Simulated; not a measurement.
**Magnetic state of GdSnAu from several starts**

Aim: find out whether GdSnAu carries moments, and which collinear order costs least.

Main program and level: unnamed code; PBEsol; plane-wave spin-polarised DFT, collinear, default PAW files, self-consistent single point.

## Step 1: The structure

It takes space group P6_3mc (No. 186, hexagonal). Conventional cell: a = 4.698 Å, b = 4.698 Å, c = 7.516 Å, α = 90.00°, β = 90.00°, γ = 120.00°. Nearest to Gd lie 3 Au at 3.02 Å and 3 Sn at 3.19 Å. Nearest to Sn lie 4 Au at 2.81 to 3.02 Å and 3 Gd at 3.19 Å. Au has 4 Sn at 2.81 to 3.02 Å and 3 Gd at 3.02 Å nearest. Farther neighbours are not listed.

## Step 2: Order 1, typed as ferro ++

The first start has every moment pointing the same way.

Input file input.yaml:

```yaml
crystal:
  lattice:
    - [4.697760253, 0.0, 0.0]
    - [-2.3488801265, 4.06837972, 0.0]
    - [0.0, 0.0, 7.51578536]
  atoms:
    - { symbol: Gd, position: [0.0, 0.0, 0.89947589], spin: 7.0 }
    - { symbol: Gd, position: [0.0, 0.0, 0.39947589], spin: 7.0 }
    - { symbol: Sn, position: [0.66666667, 0.33333333, 0.12343887] }
    - { symbol: Sn, position: [0.33333333, 0.66666667, 0.62343887] }
    - { symbol: Au, position: [0.33333333, 0.66666667, 0.22217718] }
    - { symbol: Au, position: [0.66666667, 0.33333333, 0.72217718] }
magnetization:
  spin_polarized: true
kpoints:
  mp_grid: { grid: [12, 12, 6] }
hamiltonian:
  xc: pbesol
scf:
  occupations: { method: fermi_dirac, width: 0.15 }
  lower_state_search: "off"
checkpoint:
  write: ground.run
  compress: false
  write_wavefunctions: false
  write_every: 100000
```

The run is started by

```sh
> dft run input.yaml --threads 4 --pin off --max-ram 8192MiB --backend cpu --events-out ev --progress --plain --runs-dir out
```

Numbers of over 12 decimals in the logs are rounded to 6 here.

The program printed:

```text
band count auto-derived: 71, from the close of a first SCF at 70 (N_el = 102.0; filled up to band 51; 70 by the electrons, moments and atoms)
Engine: dft, aarch64-unknown-linux-gnu
Pseudopotentials: kind: paw
Pseudopotential: Gd, paw, valence charge 18, recommended cutoff 420 eV (normal), Gd.paw
Pseudopotential: Sn, paw, valence charge 14, recommended cutoff 420 eV (normal), Sn.paw
Pseudopotential: Au, paw, valence charge 19, recommended cutoff 420 eV (normal), Au.paw
Functional definition: PBEsol
  exchange = pbesol_x
  correlation = pbesol_c
Crystal: 6 atoms, lattice volume = 143.644 Å³
Basis set: ecut = 420 eV, 2803 PW (Γ)
Bands: 70, of which v1, the nominal top of the filled ones, is band 51 counted from 1 (50 counted from 0)
Symmetry: 12 space group operations
Space group: P63mc (ITA 186), of the structure as read, at distance tolerance 5.2e-5 Å
Magnetic group: BNS 186.203 (UNI 1433), of the structure as read, at distance tolerance 5.2e-5 Å
k-points: 76 of 864 (time reversal used)
Non-local potential: Gd, projectors of the file, l = 0: 3, l = 1: 2, l = 2: 2, l = 3: 3
Non-local potential: Sn, projectors of the file, l = 0: 2, l = 1: 2, l = 2: 2, l = 3: 2
Non-local potential: Au, projectors of the file, l = 0: 3, l = 1: 2, l = 2: 2, l = 3: 1
PAW form: soft (Blöchl's): semilocal exchange-correlation on the pseudo side does not see the compensation charge
PAW frozen core: Gd, regenerated for the run's functional, and the local potential with it (the file was generated under x = pbe(κ = 0.804, μ = 0.219515), c = pbe(β = 0.066725))
PAW frozen core: Sn, regenerated for the run's functional, and the local potential with it (the file was generated under x = pbe(κ = 0.804, μ = 0.219515), c = pbe(β = 0.066725))
PAW frozen core: Au, regenerated for the run's functional, and the local potential with it (the file was generated under x = pbe(κ = 0.804, μ = 0.219515), c = pbe(β = 0.066725))
PAW one-centre angular grid: Gd, 590 points (default); XC on 64 Gauss nodes
PAW one-centre angular grid: Sn, 590 points (default); XC on 64 Gauss nodes
PAW one-centre angular grid: Au, 590 points (default); XC on 64 Gauss nodes
Initial density: superposition of atomic densities (chi_scale 0.1, normalization cell, long waves kept (reshape's long-wave potential 0.00 eV rms))
Starting moments: Σ|m| = 14 μB on 2 of 6 sites
Initial wavefunctions: pseudopotential atomic-orbital guess
Functional: x = pbesol(κ = 0.804, μ = 0.123457), c = pbesol(β = 0.046)
SCF iter   1: F=—  HF=-56451.399082 eV  |F-HF|=—  |Δ(HF+E_count)|=         —  Δρ=6.00e-1 (↑2.77e-1 ↓6.00e-1)  dr2=1.64e3  dr2_m=5.07e1  M=3.441 μB ∫|m|=3.606 μB  β_m=0.02  ethr=3.10e-3  ⟨swp⟩=6.0  Hψ=36898  notcnv=0
Mixer restart at iter 1: flushing history
preconditioner: auto → Kerker (q_TF=auto, 2.577 Å⁻¹)  [metal: Δε(μ)=0.004 eV  Ē_g=13.587 eV  σ=0.150 eV  W_gap=0.01  n_scr=36 (ndim 8)  ℏωp=28.1 eV  f_vac=0.000  D(μ)=6.88/eV (n_scr^D=54)]
spin=Collinear: Kerker preconditioning applied to the charge; magnetization (m = ρ↑ − ρ↓) channel mixes plain (no charge-response kernel on spin).
SCF iter   2: F=—  HF=-56417.284162 eV  |F-HF|=—  |Δ(HF+E_count)|=    3.41e1  Δρ=5.63e-1 (↑2.58e-1 ↓5.63e-1)  dr2=1.43e3  dr2_m=4.58e1  M=3.163 μB ∫|m|=3.266 μB  β_m=0.03  ethr=3.10e-3  ⟨swp⟩=3.0  Hψ=24589  notcnv=0  defer=179
Mixer restart at iter 2: flushing history
SCF iter   3: F=—  HF=-56391.619602 eV  |F-HF|=—  |Δ(HF+E_count)|=    2.57e1  Δρ=2.36e-1 (↑2.12e-1 ↓2.36e-1)  dr2=4.89e2  dr2_m=4.45e0  M=7.991 μB ∫|m|=8.344 μB  β_m=0.05  ethr=3.10e-3  ⟨swp⟩=3.0  Hψ=20910  notcnv=0  defer=220
Mixer restart at iter 3: flushing history
SCF iter   4: F=—  HF=-56382.359235 eV  |F-HF|=—  |Δ(HF+E_count)|=    9.26e0  Δρ=2.01e-1 (↑1.61e-1 ↓2.01e-1)  dr2=6.69e1  dr2_m=3.50e1  M=14.008 μB ∫|m|=14.723 μB  β_m=0.15  ethr=3.10e-3  ⟨swp⟩=3.2  Hψ=21071  notcnv=0  defer=157
Mixer restart at iter 4: flushing history
SCF iter   5: F=—  HF=-56379.695818 eV  |F-HF|=—  |Δ(HF+E_count)|=    2.66e0  Δρ=1.71e-1 (↑1.39e-1 ↓1.71e-1)  dr2=5.38e1  dr2_m=2.53e1  M=13.870 μB ∫|m|=14.472 μB  β_m=0.27  ethr=3.10e-3  ⟨swp⟩=2.9  Hψ=13979  notcnv=0  defer=22
Mixer restart at iter 5: flushing history
[...]
spin-set hold released at iteration 8 (site moments contracting): the magnetisation degrees of freedom join the quasi-Newton model from the next iteration; the mixer history was flushed
[...]
SCF iter  13: F=—  HF=-56375.034939 eV  |F-HF|=—  |Δ(HF+E_count)|=   1.50e-2  Δρ=1.84e-3 (↑8.67e-4 ↓1.84e-3)  dr2=1.23e-2  dr2_m=3.78e-4  M=13.946 μB ∫|m|=14.207 μB  β_m=0.83  ethr=2.41e-5  ⟨swp⟩=2.0  Hψ=15550  notcnv=0  defer=28
SCF iter  14: F=—  HF=-56375.033329 eV  |F-HF|=—  |Δ(HF+E_count)|=   1.61e-3  Δρ=3.40e-4 (↑2.33e-4 ↓3.40e-4)  dr2=3.74e-4  dr2_m=6.73e-5  M=13.906 μB ∫|m|=14.157 μB  β_m=0.91  ethr=1.21e-5  ⟨swp⟩=2.1  Hψ=13645  notcnv=0  defer=28
SCF iter  15: F=—  HF=-56375.033335 eV  |F-HF|=—  |Δ(HF+E_count)|=   5.79e-6  Δρ=9.15e-5 (↑7.22e-5 ↓9.15e-5)  dr2=7.35e-5  dr2_m=4.02e-7  M=13.904 μB ∫|m|=14.153 μB  β_m=0.96  ethr=3.66e-7  ⟨swp⟩=2.0  Hψ=17136  notcnv=0  defer=28
SCF iter  16: F=—  HF=-56375.033318 eV  |F-HF|=—  |Δ(HF+E_count)|=   1.68e-5  Δρ=6.33e-5 (↑2.79e-5 ↓6.33e-5)  dr2=1.25e-5  dr2_m=8.34e-7  M=13.904 μB ∫|m|=14.153 μB  β_m=0.93  ethr=7.21e-8  ⟨swp⟩=2.0  Hψ=14917  notcnv=0  defer=28
SCF iter  17: F=—  HF=-56375.033315 eV  |F-HF|=—  |Δ(HF+E_count)|=   2.80e-6  Δρ=1.35e-5 (↑1.04e-5 ↓1.35e-5)  dr2=1.29e-6  dr2_m=4.57e-8  M=13.903 μB ∫|m|=14.152 μB  β_m=0.94  ethr=1.23e-8  ⟨swp⟩=2.1  Hψ=14909  notcnv=0  defer=28
SCF iter  18: F=—  HF=-56375.033315 eV  |F-HF|=—  |Δ(HF+E_count)|=   2.06e-7  Δρ=4.93e-6 (↑3.51e-6 ↓4.93e-6)  dr2=1.58e-7  dr2_m=2.69e-9  M=13.903 μB ∫|m|=14.152 μB  β_m=0.97  ethr=1.27e-9  ⟨swp⟩=2.1  Hψ=15543  notcnv=0  defer=28
SCF iter  19: F=-56375.033315 eV  HF=-56375.033315 eV  |F-HF|=7.31e-9  |Δ(HF+E_count)|=   1.14e-8  Δρ=2.37e-6 (↑8.87e-7 ↓2.37e-6)  dr2=1.20e-8  dr2_m=1.81e-9  M=13.903 μB ∫|m|=14.152 μB  ethr=9.80e-11  ⟨swp⟩=5.5  Hψ=26369  notcnv=0
SCF 1, on 70 bands, converged in 19 iterations: F = -56375.033315 eV; the run's SCF on all bands comes behind
  greatest PAW one-centre occupation: 1.001 electrons in one spin orbital (limit 2), on the Au atom at site 5 (counted from 0), in its partial waves of l = 0
The result of the SCF on 70 bands, without forces or a stress, told ahead of the SCF on all bands, whose result is the run's:
SCF converged after 19 iterations
Magnetization: 13.9033 μB (57.9517 up, 44.0483 down)
Absolute magnetization: 14.1530 μB (∫|ρ↑−ρ↓|, with the PAW one-centre terms)
Spin contamination: 0.0807 ħ² per cell (⟨S²⟩ above its minimum at these occupations)
Per-site moments (μB) at R_I (Å): [(6.895271, 1.246540), (6.895271, 1.246540), (-0.026363, 1.159926), (-0.026363, 1.159926), (-0.012486, 1.159926), (-0.012486, 1.159926)]
Free energy (F): -56375.033315 eV
Harris-Foulkes:  -56375.033315 eV  (|F-HF|=7.31e-9)
Internal energy: -56374.817097 eV  (E = F + TS)
E sigma→0 (E₀):  -56374.925206 eV
Entropy (-TS):   -0.216217 eV (-36.036 meV/atom)
Fermi energy:    14.660369 eV
--- Per-component energies (eV) ---
  E_band       = -690.913007
  E_kinetic    = 2388.048220
  E_local      = -9901.138301  (includes V_loc(G=0)·N_el)
  E_nonlocal   = 682.506347
  E_hartree    = 4523.662129
  E_xc         = -1675.098907
  E_vxc        = -1248.777902  (∫ρ·V_xc dr)
  E_paw        = -39962.335519  (= ΣΔE_a)
  E_vpaw       = -1658.875035  (= ΣTr[D̂ρ^β])
  E_aug_tail   = 0.002736  (compensation charges beyond the density's cutoff)
  E_ewald      = -12432.974782
  E_core_change = 2.510979  (= ΣΔE_core)
  E_smearing   = -0.216217  (= −TS)
  E_closure    = 0.000000  (closes the sum)
  Σ components = -56375.033315   (vs F -56375.033315, Δ=0.00e0)
--- Band table (eV; the first three rows and the last of 152) ---
  k-point 0 ↑: bands = [... 47 lower, 10.3225, 10.3225, 10.3328, 10.4084, 10.4084, 10.6654, 13.4419, 13.4419, ... 15 higher]
  k-point 1 ↑: bands = [... 47 lower, 10.3228, 10.3228, 10.3282, 10.3912, 10.3912, 11.0586, 13.5548, 13.5548, ... 15 higher]
  k-point 2 ↑: bands = [... 47 lower, 10.3193, 10.3249, 10.3249, 10.3568, 10.3568, 11.9009, 13.8462, 13.8718, ... 15 higher]
  k-point 75 ↓: bands = [... 47 lower, 15.2938, 15.3058, 15.3058, 15.3631, 15.3631, 15.3739, 15.3739, 15.4055, ... 15 higher]
Bands: 71, of which v1, the nominal top of the filled ones, is band 51 counted from 1 (50 counted from 0)
Initial density: handed on by an earlier stage of this run
Starting moments: Σ|m| = 14 μB on 2 of 6 sites; this step starts from the density that it was given
iter 1 solved again at ethr=7.75e-8 eV; its pass at ethr=3.10e-3 eV (dr2=7.91e-5 eV) is discarded
SCF iter   1: F=—  HF=-56375.033315 eV  |F-HF|=—  |Δ(HF+E_count)|=         —  Δρ=2.49e-6 (↑1.17e-6 ↓2.49e-6)  dr2=1.42e-8  dr2_m=2.08e-9  M=13.903 μB ∫|m|=14.152 μB  β_m=0.30  ethr=7.75e-8  ⟨swp⟩=4.0  Hψ=70366  notcnv=0
eigensolver tolerance schedule: the retry pair's looser diagonalisation over-reported the residual by 5587.34 of it (diagonalisation noise at 0.16 of the residual, at the tolerance the schedule requests for it); recorded, not acted on — ethr = c·dr2/N_el stays at c = 1.0e-1
preconditioner: auto → Kerker (q_TF=auto, 2.577 Å⁻¹)  [metal: Δε(μ)=0.042 eV  Ē_g=13.494 eV  σ=0.150 eV  W_gap=0.07  n_scr=36 (ndim 8)  ℏωp=28.1 eV  f_vac=0.000  D(μ)=2.12/eV (n_scr^D=8)]
spin=Collinear: Kerker preconditioning applied to the charge; magnetization (m = ρ↑ − ρ↓) channel mixes plain (no charge-response kernel on spin).
SCF iter   2: F=-56375.033315 eV  HF=-56375.033315 eV  |F-HF|=1.08e-9  |Δ(HF+E_count)|=   1.05e-8  Δρ=9.37e-7 (↑5.66e-7 ↓9.37e-7)  dr2=3.27e-9  dr2_m=2.95e-10  M=13.903 μB ∫|m|=14.152 μB  ethr=1.39e-11  ⟨swp⟩=8.1  Hψ=45193  notcnv=0
SCF 2 converged in 2 iterations: F = -56375.033315 eV  dr2 = 3.27e-9
SCF converged after 21 iterations (19 of them on 70 bands)
Magnetization: 13.9034 μB (57.9517 up, 44.0483 down)
Absolute magnetization: 14.1530 μB (∫|ρ↑−ρ↓|, with the PAW one-centre terms)
Spin contamination: 0.0807 ħ² per cell (⟨S²⟩ above its minimum at these occupations)
Per-site moments (μB) at R_I (Å): [(6.895279, 1.246540), (6.895279, 1.246540), (-0.026363, 1.159926), (-0.026363, 1.159926), (-0.012486, 1.159926), (-0.012486, 1.159926)]
Free energy (F): -56375.033315 eV
Harris-Foulkes:  -56375.033315 eV  (|F-HF|=1.08e-9)
Internal energy: -56374.817106 eV  (E = F + TS)
E sigma→0 (E₀):  -56374.925211 eV
Entropy (-TS):   -0.216208 eV (-36.035 meV/atom)
Fermi energy:    14.660383 eV
--- Per-component energies (eV) ---
  E_band       = -690.913078
  E_kinetic    = 2388.048754
  E_local      = -9901.137666  (includes V_loc(G=0)·N_el)
  E_nonlocal   = 682.506146
  E_hartree    = 4523.661635
  E_xc         = -1675.099030
  E_vxc        = -1248.778066  (∫ρ·V_xc dr)
  E_paw        = -39962.335879  (= ΣΔE_a)
  E_vpaw       = -1658.875429  (= ΣTr[D̂ρ^β])
  E_aug_tail   = 0.002736  (compensation charges beyond the density's cutoff)
  E_ewald      = -12432.974782
  E_core_change = 2.510979  (= ΣΔE_core)
  E_smearing   = -0.216208  (= −TS)
  E_closure    = -0.000000  (closes the sum)
  Σ components = -56375.033315   (vs F -56375.033315, Δ=0.00e0)
--- Band table (eV; the first three rows and the last of 152) ---
  k-point 0 ↑: bands = [... 47 lower, 10.3225, 10.3225, 10.3328, 10.4085, 10.4085, 10.6654, 13.4419, 13.4419, ... 16 higher]
  k-point 1 ↑: bands = [... 47 lower, 10.3228, 10.3228, 10.3283, 10.3912, 10.3912, 11.0586, 13.5548, 13.5548, ... 16 higher]
  k-point 2 ↑: bands = [... 47 lower, 10.3193, 10.3249, 10.3249, 10.3569, 10.3569, 11.9009, 13.8462, 13.8718, ... 16 higher]
  k-point 75 ↓: bands = [... 47 lower, 15.2938, 15.3058, 15.3058, 15.3631, 15.3631, 15.3739, 15.3739, 15.4056, ... 16 higher]
```

Elapsed: 1.9 min, on 4 threads of Arm Neoverse V2, shared host; peak memory 1.3 GiB; 7.5 min of CPU time.

Site moment by atom:

```tsv
atom	site moment (μB)
Gd1	6.90
Gd2	6.90
Sn3	-0.03
Sn4	-0.03
Au5	-0.01
Au6	-0.01
```

The run ends ferromagnetic, with moments up to 6.90 μB.

## Step 3: Start 2: antiferro +−

Now an order with opposed moments, at the same cutoff and smearing.

Changes to input.yaml since step 2:

```diff
@@ -7,3 +7,3 @@
     - { symbol: Gd, position: [0.0, 0.0, 0.89947589], spin: 7.0 }
-    - { symbol: Gd, position: [0.0, 0.0, 0.39947589], spin: 7.0 }
+    - { symbol: Gd, position: [0.0, 0.0, 0.39947589], spin: -7.0 }
     - { symbol: Sn, position: [0.66666667, 0.33333333, 0.12343887] }
```

The program printed:

```text
[...]
Crystal: 6 atoms, lattice volume = 143.644 Å³
Basis set: ecut = 420 eV, 2803 PW (Γ)
Bands: 70, of which v1, the nominal top of the filled ones, is band 51 counted from 1 (50 counted from 0)
Symmetry: 6 space group operations
[...]
k-points: 100 of 864 (time reversal used)
[...]
Starting moments: Σ|m| = 14 μB on 2 of 6 sites
Starting magnetic order: altermagnet, g-wave, bulk spin-momentum locking; spin-degenerate planes through Γ normal to [0 0 1], [1 -1 0], [1 2 0], [2 1 0] of the run's lattice
[...]
SCF iter   1: F=—  HF=-56451.455483 eV  |F-HF|=—  |Δ(HF+E_count)|=         —  Δρ=4.67e-1 (↑4.67e-1 ↓4.67e-1)  dr2=1.64e3  dr2_m=5.06e1  M=0.000 μB ∫|m|=3.377 μB  β_m=0.02  ethr=3.10e-3  ⟨swp⟩=6.0  Hψ=49876  notcnv=0  defer=32
[...]
SCF iter  23: F=-56375.027286 eV  HF=-56375.027286 eV  |F-HF|=1.57e-8  |Δ(HF+E_count)|=   2.62e-8  Δρ=2.00e-6 (↑1.73e-6 ↓2.00e-6)  dr2=1.56e-8  dr2_m=1.98e-9  M=-0.000 μB ∫|m|=14.129 μB  ethr=9.80e-11  ⟨swp⟩=4.6  Hψ=39724  notcnv=0
SCF 1, on 70 bands, converged in 23 iterations: F = -56375.027286 eV; the run's SCF on all bands comes behind
[...]
SCF converged after 23 iterations
Magnetization: -0.0000 μB (51.0000 up, 51.0000 down)
Absolute magnetization: 14.1332 μB (∫|ρ↑−ρ↓|, with the PAW one-centre terms)
[...]
Per-site moments (μB) at R_I (Å): [(6.903853, 1.246540), (-6.903889, 1.246540), (0.0032677, 1.159926), (-0.00326732, 1.159926), (0.00140654, 1.159926), (-0.00140606, 1.159926)]
Free energy (F): -56375.027286 eV
[...]
Internal energy: -56374.804115 eV  (E = F + TS)
E sigma→0 (E₀):  -56374.915700 eV
Entropy (-TS):   -0.223171 eV (-37.195 meV/atom)
Fermi energy:    14.657003 eV
[...]
--- Band table (eV; the first three rows and the last of 200) ---
  k-point 0 ↑: bands = [... 47 lower, 13.5523, 14.5814, 14.9412, 15.1083, 15.1083, 15.2450, 15.3337, 15.3337, ... 15 higher]
  k-point 1 ↑: bands = [... 47 lower, 13.6534, 14.5016, 14.9196, 15.0657, 15.0657, 15.2080, 15.3204, 15.3204, ... 15 higher]
  k-point 2 ↑: bands = [... 47 lower, 13.9270, 13.9270, 14.8627, 14.8627, 14.9427, 15.2036, 15.3021, 15.3021, ... 15 higher]
  k-point 99 ↓: bands = [... 47 lower, 12.2033, 12.2386, 13.6054, 13.6941, 15.2597, 15.2708, 15.3013, 15.3611, ... 15 higher]
Bands: 71, of which v1, the nominal top of the filled ones, is band 51 counted from 1 (50 counted from 0)
[...]
SCF iter   2: F=-56375.027286 eV  HF=-56375.027286 eV  |F-HF|=2.23e-8  |Δ(HF+E_count)|=   1.40e-8  Δρ=1.90e-6 (↑1.86e-6 ↓1.90e-6)  dr2=1.81e-8  dr2_m=1.74e-9  M=0.000 μB ∫|m|=14.129 μB  ethr=1.49e-11  ⟨swp⟩=7.8  Hψ=57947  notcnv=0
SCF 2 converged in 2 iterations: F = -56375.027286 eV  dr2 = 1.81e-8
SCF converged after 25 iterations (23 of them on 70 bands)
Magnetization: 0.0000 μB (51.0000 up, 51.0000 down)
Absolute magnetization: 14.1332 μB (∫|ρ↑−ρ↓|, with the PAW one-centre terms)
[...]
Per-site moments (μB) at R_I (Å): [(6.903895, 1.246540), (-6.903850, 1.246540), (0.00326758, 1.159926), (-0.00326742, 1.159926), (0.00140626, 1.159926), (-0.00140629, 1.159926)]
Free energy (F): -56375.027286 eV
[...]
Internal energy: -56374.804116 eV  (E = F + TS)
E sigma→0 (E₀):  -56374.915701 eV
Entropy (-TS):   -0.223169 eV (-37.195 meV/atom)
Fermi energy:    14.657006 eV
[...]
--- Band table (eV; the first three rows and the last of 200) ---
  k-point 0 ↑: bands = [... 47 lower, 13.5523, 14.5814, 14.9411, 15.1083, 15.1083, 15.2449, 15.3337, 15.3337, ... 16 higher]
  k-point 1 ↑: bands = [... 47 lower, 13.6534, 14.5016, 14.9196, 15.0656, 15.0656, 15.2079, 15.3203, 15.3203, ... 16 higher]
  k-point 2 ↑: bands = [... 47 lower, 13.9270, 13.9270, 14.8627, 14.8627, 14.9427, 15.2036, 15.3020, 15.3020, ... 16 higher]
  k-point 99 ↓: bands = [... 47 lower, 12.2033, 12.2386, 13.6054, 13.6941, 15.2597, 15.2708, 15.3014, 15.3612, ... 16 higher]
```

The job ended after 2.9 min (4 threads; peak memory 1.6 GiB; 11 min of CPU time).

Site moment by atom:

```tsv
atom	site moment (μB)
Gd1	6.90
Gd2	-6.90
Sn3	0.00
Sn4	0.00
Au5	0.00
Au6	0.00
```

The run ends antiferromagnetic, with moments up to 6.90 μB, 1.00 meV an atom above the first run in free energy.

## Step 4: Start 3: antiferro q=(0,0,1/2) +−+−

Wavevectors q are in fractions of the reciprocal vectors of the first cell as typed.

This order needs a doubled cell of 12 atoms.

Input file input.yaml:

```yaml
crystal:
  lattice:
    - [4.697760253, 0.0, 0.0]
    - [-2.3488801265, 4.06837972, 0.0]
    - [0.0, 0.0, 15.03157072]
  atoms:
    - { symbol: Gd, position: [0.0, 0.0, 0.449737945], spin: 7.0 }
    - { symbol: Gd, position: [0.0, 0.0, 0.949737945], spin: -7.0 }
    - { symbol: Gd, position: [0.0, 0.0, 0.199737945], spin: 7.0 }
    - { symbol: Gd, position: [0.0, 0.0, 0.699737945], spin: -7.0 }
    - { symbol: Sn, position: [0.66666667, 0.33333333, 0.061719435] }
    - { symbol: Sn, position: [0.66666667, 0.33333333, 0.561719435] }
    - { symbol: Sn, position: [0.33333333, 0.66666667, 0.311719435] }
    - { symbol: Sn, position: [0.33333333, 0.66666667, 0.811719435] }
    - { symbol: Au, position: [0.33333333, 0.66666667, 0.11108859] }
    - { symbol: Au, position: [0.33333333, 0.66666667, 0.61108859] }
    - { symbol: Au, position: [0.66666667, 0.33333333, 0.36108859] }
    - { symbol: Au, position: [0.66666667, 0.33333333, 0.86108859] }
magnetization:
  spin_polarized: true
kpoints:
  mp_grid: { grid: [12, 12, 3] }
hamiltonian:
  xc: pbesol
scf:
  occupations: { method: fermi_dirac, width: 0.15 }
  lower_state_search: "off"
checkpoint:
  write: ground.run
  compress: false
  write_wavefunctions: false
  write_every: 100000
```

The program printed:

```text
[...]
Crystal: 12 atoms, lattice volume = 287.287 Å³
Basis set: ecut = 420 eV, 5625 PW (Γ)
Bands: 140, of which v1, the nominal top of the filled ones, is band 102 counted from 1 (101 counted from 0)
Symmetry: 6 space group operations
[...]
k-points: 50 of 432 (time reversal used)
[...]
Starting moments: Σ|m| = 28 μB on 4 of 12 sites
[...]
k-point 0 ↑: bands = [... 98 lower, 14.3760, 14.5512, 14.9371, 15.0189, 15.1762, 15.1762, 15.2387, 15.2702, ... 36 higher]
  k-point 1 ↑: bands = [... 98 lower, 14.7379, 14.7379, 14.9140, 14.9546, 15.1754, 15.1754, 15.2396, 15.2559, ... 36 higher]
  k-point 2 ↑: bands = [... 98 lower, 14.2854, 14.5388, 14.6845, 14.9438, 15.0539, 15.0828, 15.2419, 15.2784, ... 36 higher]
  k-point 49 ↓: bands = [... 98 lower, 13.3450, 13.3946, 13.5443, 13.5460, 15.2298, 15.2375, 15.2733, 15.3136, ... 36 higher]
[key lines of the parts left out:]
SCF converged after 27 iterations (24 of them on 140 bands)
Magnetization: 0.0000 μB (102.0000 up, 102.0000 down)
Free energy (F): -112750.065878 eV
Fermi energy:    14.652980 eV
```

Wall time 3.9 min (4 threads); peak memory 2.6 GiB; 16 min of CPU time.

Site moment by atom:

```tsv
atom	site moment (μB)
Gd1	6.91
Gd2	-6.91
Gd3	6.90
Gd4	-6.90
Sn5	0.00
Sn6	0.00
Sn7	-0.02
Sn8	0.02
Au9	0.00
Au10	0.00
Au11	-0.01
Au12	0.01
```

The run ends antiferromagnetic, with moments up to 6.91 μB, 0.0626 meV an atom above the first run in free energy.

[end of part 1 of 2]

[Logs and program files are shortened in this print: banners, set-up blocks, solver, clock and traceback lines can be left out without a mark of their own.]

[Logs are printed without paths, hosts, clocks, repeated set-up lines and the standing remarks that a program may print on its own settings, such as how far it seeks lower states.]

[Hosts, paths, dates, database ids (printed as entryN), source tags and the programs' standing remarks are cut or masked in the printed files.]

[Where a cell is said to come from a database of computed structures, the database is the Materials Project.]
